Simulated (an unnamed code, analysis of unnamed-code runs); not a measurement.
# Na2MoO4 (Fd-3m): V_Na, q = −1, part 2 of 2

One charge state (−1) of a vacancy in Na2MoO4 (Fd-3m), run in a cell of 56 host atoms with 1 Na taken out.

unnamed code; plane-wave PAW DFT, PBEsol; relaxation and single points of a defect supercell at fixed charge in a uniform background.

So far: The structure; Geometry, PBEsol.

### Step 3. Levels and charges at this geometry

Level of this step: plane-wave PAW DFT, PBEsol; single point of a charged defect supercell on the structure relaxed with PBEsol (unnamed code).

This run also reports how far each state near the gap is spread.

File qm1.point/input.yaml:

```yaml
crystal:
  checkpoint: "../qm1.relax_smeared.run"
  host: checkpoint
total_charge: -1
basis:
  ecutwfc: 420
  xc_grid: 2
hamiltonian:
  xc: pbesol
kpoints:
  mp_grid: { grid: [1, 1, 1] }
scf:
  occupations: { method: fermi_dirac, width: 0.01 }
  max_iter: 100
output:
  forces: true
  eigenvalues: true
  charged_corrections:
    epsilon: 2.94
    static_epsilon: 6.43
    defect_position: [0.375, 0.625, 0.875]
  eigenstates: { localisation: true }
  populations: true
  band_densities: [{ bands: [v1, v1] }, { bands: [c1, c1] }]
  write_density: true
  write_potential: true
  volumetric_format: npy
  elf: true
checkpoint:
  read: "../qm1.relax_smeared.run"
  write: "../qm1.point.run"
  compress: false
  write_wavefunctions: false
  write_every: 100000
```

Launch:

```bash
> dft run input.yaml --threads 4 --pin off --max-ram 7536MiB --backend cpu --events-out ev --progress --plain --runs-dir out
```

Numbers of over 12 decimals in the logs are rounded to 6 here.

The program printed:

```text
[...]
crystal.checkpoint: the structure is that of <dir>, a `relax` run, at its step 5: its result, under pbesol at a charge of -1 e; 55 atoms read, 0 with a starting moment; crystal.structure_sha256 for this input is
[...]
Crystal: 55 atoms, lattice volume = 750.032 Å³
Basis set: ecut = 420 eV, 14771 PW (Γ), exchange–correlation on 128×128×128 points (8 copies of the dense FFT grid, shifted against one another)
Bands: 275, of which v1, the nominal top of the filled ones, is band 220 counted from 1 (219 counted from 0)
Symmetry: 1 space group operations
[...]
k-points: 1
[...]
Stability of the state it starts from, as read at its close in the unpolarized treatment: not read negative (Ritz values of 1 − χ₀K, real part plus size of imaginary part, from 0.98 to 1.2, by its mixing steps under no symmetry)
[...]
SCF iter   1: F=—  HF=-79290.521726 eV  |F-HF|=—  |Δ(HF+E_count)|=         —  Δρ=3.50e-6  dr2=9.79e-8  ethr=7.04e-11  ⟨swp⟩=4.0  Hψ=433  notcnv=0
[...]
SCF iter   2: F=-79290.521726 eV  HF=-79290.521726 eV  |F-HF|=2.81e-8  |Δ(HF+E_count)|=   8.40e-9  Δρ=2.09e-6  dr2=3.59e-8  ethr=2.23e-11  ⟨swp⟩=7.0  Hψ=1382  notcnv=0
SCF 1 converged in 2 iterations: F = -79290.521726 eV  dr2 = 3.59e-8
[...]
SCF converged after 2 iterations
Free energy (F): -79290.521726 eV
[...]
Internal energy: -79290.521726 eV  (E = F + TS)
E sigma→0 (E₀):  -79290.521726 eV
Fermi energy:    6.210989 eV
[...]
--- Forces (eV/Å), atoms counted from 1 ---
  atom   1  Na     0.00024349     0.00085496    -0.00009715
  atom   2  Na     0.00183320    -0.00102741     0.00228537
  [... 3 atoms left out ...]
  atom   6  Na     0.00209790    -0.00229597     0.00142274
  atom   7  Na    -0.00151931     0.00194231    -0.00076354
  [... 2 atoms left out ...]
  atom  10  Na     0.00133840    -0.00288278     0.00165786
  [... 13 atoms left out ...]
  atom  24  O     -0.00050023     0.00222439    -0.00047962
  [... 4 atoms left out ...]
  atom  29  O      0.00123190    -0.00072620     0.00225761
  [... 3 atoms left out ...]
  atom  33  O      0.00218279     0.00033015     0.00007632
  [... 9 atoms left out ...]
  atom  43  O     -0.00177016     0.00043155    -0.00061343
  [... 5 atoms left out ...]
  atom  49  O      0.00124610    -0.00228556     0.00065654
  [... 3 atoms left out ...]
  atom  53  O     -0.00058848    -0.00045394    -0.00345492
  [... 2 atoms left out ...]
  max |Σ_I F_I| component: 2.34e-5 eV/Å
--- Charged-cell corrections in eV (Makov–Payne, q = -1.000 e, ε = 2.940 of the electrons, 6.430 with the ions) ---
[...]
E_corr1          = +0.764750  (monopole, q²α_M/2εL)
  F Makov-Payne    = n/a  (the rows are of the electrons' constant alone; dft place-levels tells what screens the charge)
[...]
--- Band table (eV) ---
[...]
--- Löwdin populations: 55 sites ---
  site symbol       q [e]
     0     Na      8.2626
     1     Na      8.2586
  [... 3 atoms left out ...]
     5     Na      8.2586
     6     Na      8.2586
  [... 2 atoms left out ...]
     9     Na      8.2586
  [... 13 atoms left out ...]
    23      O      6.6461
  [... 4 atoms left out ...]
    28      O      6.6460
  [... 3 atoms left out ...]
    32      O      6.6461
  [... 9 atoms left out ...]
    42      O      6.6461
  [... 5 atoms left out ...]
    48      O      6.6461
  [... 3 atoms left out ...]
    52      O      6.6460
  [... 2 atoms left out ...]
  spilling = 0.004767 (of n_electrons = 440.000000)
--- Band densities, each state counted as filled ---
  window                                       electrons  max residual (eV)  cut levels
  bands: [v1, v1]                               2.000000             1.1e-9           1
  bands: [c1, c1]                               2.000000             5.4e-5           1
```

Run time: 3.5 s. Hardware: 4 threads of Arm Neoverse V2, shared host; peak memory 0.95 GiB.

From eigenstates.tsv, first k-point; energies on the run's zero. The participation number counts the atoms that a state is spread over, of 55; bands count from 0.

```
spin  band  energy (eV)  occupation  participation  largest share on  share
both   214        3.916        2.00           21.9               O37   0.11
both   215        3.916        2.00           21.9               O37   0.10
both   216        3.961        2.00           23.0               O27   0.05
both   217        3.965        2.00           16.6               O43   0.09
both   218        3.994        2.00           22.0               O45   0.07
both   219        3.994        2.00           22.0               O36   0.09
both   220        8.428        0.00           10.6              Mo22   0.20
both   221        8.428        0.00           10.6              Mo22   0.20
both   222        8.502        0.00           13.9              Mo21   0.16
both   223        8.502        0.00           13.9              Mo23   0.15
both   224        8.505        0.00           12.4              Mo22   0.18
```

Under PBEsol at the zone centre alone, the highest filled state is spread over 22 of 55 atoms, and the lowest empty one, 4.43 eV above it, is spread over 11 of 55 atoms.

Löwdin populations of the atoms near the centre, and their excess over far atoms of the same element, which can also hold differences between inequivalent host sites (the log counts sites from 0):

```
atom  distance from the centre (Å)  electrons  excess
 O29                          2.51      6.646  -0.066
 O24                          2.52      6.646  -0.066
 O43                          2.52      6.646  -0.066
 O33                          2.52      6.646  -0.066
 O49                          2.52      6.646  -0.066
 O53                          2.52      6.646  -0.066
 Na2                          3.08      8.259  -0.006
 Na7                          3.08      8.259  -0.006
```

Smooth density of the highest filled band in the ac plane at fractional y = 0.625, through the centre, with atoms of Na and O within 0.45 Å of it.

Values in units of 1e-2 Å⁻³, 13 rows by 16 columns, each cell a mean:
```
0.9 1.7 2.6 0.5 0.0 0.0 0.0 0.0 0.0 0.1 0.6 0.9 0.2 0.0 0.0 0.1
3.2 8.1 3.6 0.6 0.0 0.0 0.0 0.0 0.2 2.6 6.3 6.4 0.7 0.1 0.0 0.3
0.5 0.7 0.1 0.1 0.0 0.0 0.0 0.0 0.2 1.5 2.0 0.9 0.2 0.0 0.0 0.1
0.0 0.0 0.0 0.0 0.0 0.2 0.5 0.3 0.1 0.1 0.1 0.0 0.0 0.7 1.3 0.2
0.0 0.0 0.0 0.0 0.0 0.6 5.0 1.7 0.1 0.0 0.0 0.0 0.1 1.9 3.8 0.3
0.0 0.0 0.0 0.0 0.2 3.4 7.8 0.8 0.1 0.0 0.0 0.0 0.2 1.2 0.8 0.0
0.0 0.0 0.1 0.1 0.1 0.7 1.1 0.3 0.0 0.0 0.1 0.1 0.0 0.1 0.1 0.0
0.1 0.6 2.8 1.4 0.1 0.0 0.1 0.0 0.5 2.4 2.0 0.6 0.1 0.0 0.0 0.0
0.2 1.7 2.1 1.1 0.1 0.0 0.1 0.0 0.6 3.1 0.8 0.3 0.0 0.0 0.0 0.0
0.0 0.1 0.1 0.0 0.1 1.0 1.2 0.2 0.1 0.1 0.0 0.0 0.0 0.1 0.1 0.0
0.0 0.0 0.0 0.0 0.3 4.8 6.7 0.6 0.0 0.0 0.0 0.0 0.0 0.3 1.6 0.4
0.0 0.0 0.0 0.1 0.8 4.9 1.8 0.1 0.0 0.0 0.0 0.0 0.1 2.2 3.5 0.2
0.0 0.1 0.1 0.1 0.2 0.4 0.3 0.0 0.0 0.0 0.0 0.0 0.1 0.8 1.1 0.1
```
Columns run along a (9.1 Å), rows up along c (9.1 Å). Atoms in or near the plane, at fractional coordinates: Na at (0.14, 0.64), Na at (0.61, 0.11), Na at (0.87, 0.38), O at (0.39, 0.60), O at (0.88, 0.12), O at (0.10, 0.89), O at (0.62, 0.38), O at (0.13, 0.37), O at (0.65, 0.86), O at (0.36, 0.15), O at (0.87, 0.63).

Smooth density of the lowest empty band in the ac plane at fractional y = 0.625, through the centre, with atoms of Na and O within 0.45 Å of it.

Ten steps, logarithmic in the rise over the least value, from '_' (0.00 × 1e-2 Å⁻³) to '@' (1.22 × 1e-2 Å⁻³), each cell a mean:
```
++::::====--::........____..__..--====::____..--++
::++**%%##==::..________..::----++##++::______..::
==@@@@@@##++::..________::--**##%%@@**::________..
++%%%%++++--::________..::==##@@%%%%==..________..
==++==::......______....::--++**++----==--..____..
------..________..::::::::::::::..::++**==..__..::
--::..________..::====--::..______::****==..::----
--::::--::____..--**##++::________::====--++##**++
--::--++==____..--%%@@**::__________..::##@@%%##++
--..::==--..::==**@@%%++..____________--##%%++++==
::::....::::--==##@@%%::----::..____..--++++::::::
::::------------++++--==****==..__..::------::....
..::==++++==::........==****----====----::..____..
....++####==..________::--::==%%%%**==::..----____
::--++%%##--____________....++%%%%++--..::++++::..
--++%%@@**..::..__________::##%%**::......--==::..
--==****--==++==..____....--++**++::....__......::
--::::..--**##++::----------======::::......::----
::..__..--++++--++####++--------::::::::....--==--
..______......::##@@%%++--::..::....::------****==
____________..++%%@@++--::..--++==..--==**##%%%%==
--::________..++%%%%++..____::====..--++##%%####::
++--________..--++++==..______....::--==++++--::++
**==____......::----::..________::------::..__--**
```
Columns run along a (9.1 Å), rows up along c (9.1 Å). Atoms in or near the plane, at fractional coordinates: Na at (0.14, 0.64), Na at (0.61, 0.11), Na at (0.87, 0.38), O at (0.39, 0.60), O at (0.88, 0.12), O at (0.10, 0.89), O at (0.62, 0.38), O at (0.13, 0.37), O at (0.65, 0.86), O at (0.36, 0.15), O at (0.87, 0.63).

Valence density in the ac plane at fractional y = 0.625, through the centre, with atoms of Na and O within 0.45 Å of it. It is the smooth field of the valence electrons, not physical close to the nuclei.

Values in e/Å³, 13 rows by 16 columns, each cell a mean:
```
 1  2  1  0  0  0  0  0  0  0  1  0  0  0  0  0
 1  5  3  0  0  0  0  0  0  2  5  2  0  0  0  0
 0  1  0  0  0  0  0  0  0  1  2  1  0  0  0  0
 0  0  1  0  0  0  0  0  0  0  0  0  0  1  1  0
 0  5 13  2  0  2  4  1  0  0  0  0  1  4  5  1
 0  1  3  0  0  2  4  1  0  0  0  0  0  1  2  0
 0  0  0  0  0  0  0  0  0  0  0  0  0  0  0  0
 0  2  4  1  0  0  0  0  1  3  4  1  0  5  8  1
 0  2  4  1  0  0  0  0  0  3  3  0  0  5  8  1
 0  0  0  0  0  1  0  0  0  0  0  0  0  0  0  0
 0  0  0  0  1  4  3  0  0  2  2  0  0  1  2  1
 0  0  0  0  1  3  2  0  0 10 10  1  0  3  5  1
 0  0  0  0  0  0  0  0  0  1  1  0  0  1  1  0
```
Columns run along a (9.1 Å), rows up along c (9.1 Å). Atoms in or near the plane, at fractional coordinates: Na at (0.14, 0.64), Na at (0.61, 0.11), Na at (0.87, 0.38), O at (0.39, 0.60), O at (0.88, 0.12), O at (0.10, 0.89), O at (0.62, 0.38), O at (0.13, 0.37), O at (0.65, 0.86), O at (0.36, 0.15), O at (0.87, 0.63).

From the caveats of place-levels on the PBEsol run of this state at the zone centre alone, each cut to its opening words:

- charge −1: it parts from the run at its places by a charge that spreads by about 3.6 Å along one vector (1.6 Å or more is wide), by its potential at epsilon 2.94, taken [...]
- charge −1: its only k-point is the zone centre, where a defect's energies can be off by tenths of an eV or more

### Step 4. Summary of results

| Item | Value |
| --- | --- |
| charge | −1 |
| total moment | none, the run has no spin polarisation |
| energy gained in the first finished relaxation of this state as set up | 1.94 eV, from the randomly displaced start |
| largest displacement from the ideal sites | 0.14 Å |
| atoms nearest to the centre | O 2.51, O 2.52, O 2.52, O 2.52, O 2.52, O 2.52 Å |
| highest filled state at the first k-point | spread over 22 of 55 atoms |
| lowest empty state at the first k-point | 4.43 eV above it, spread over 11 of 55 atoms |

What this shows: At charge −1 the cell relaxes by 1.94 eV from its start (a figure that depends in part on that start) in its first finished relaxation; after the last one (PBEsol) atoms stand up to 0.14 Å from the ideal sites; at the first k-point the highest filled state is spread over 22 of 55 atoms and the lowest empty one lies 4.43 eV above it. place-levels (PBEsol) holds charge −1 at 0 μB, and puts (0/−1) at 0.28 eV above the valence top, with a gap of 4.45 eV. The energy fell by 1.941 eV from the randomly displaced start; against the sites as typed, Na7 ends farthest off, by 0.14 Å, once the mean shift is taken out. Against a neutral run at the same places, place-levels reads the difference in charge as wide (3.62 Å where it is widest against the cell, wide from 1.57 Å); the carrier so read can be that of either run. What this leaves open: sampling at the zone centre alone can move energies of charged and open-shell states by tenths of an eV or more in cells of this size; PBEsol makes the gap too small and tends to spread out bound carriers.

[Logs are printed without paths, hosts, clocks, repeated set-up lines and the standing remarks that a program may print on its own settings, such as how far it seeks lower states.]

[Hosts, paths, dates, database ids (printed as entryN), source tags and the programs' standing remarks are cut or masked in the printed files.]

[A defect's name tells the site on which it was built; relaxed atoms can leave that site.]

[For some hosts the program warned that the k-mesh of the response run may be too coarse for force constants and the static dielectric constant; such warnings are not shown here.]
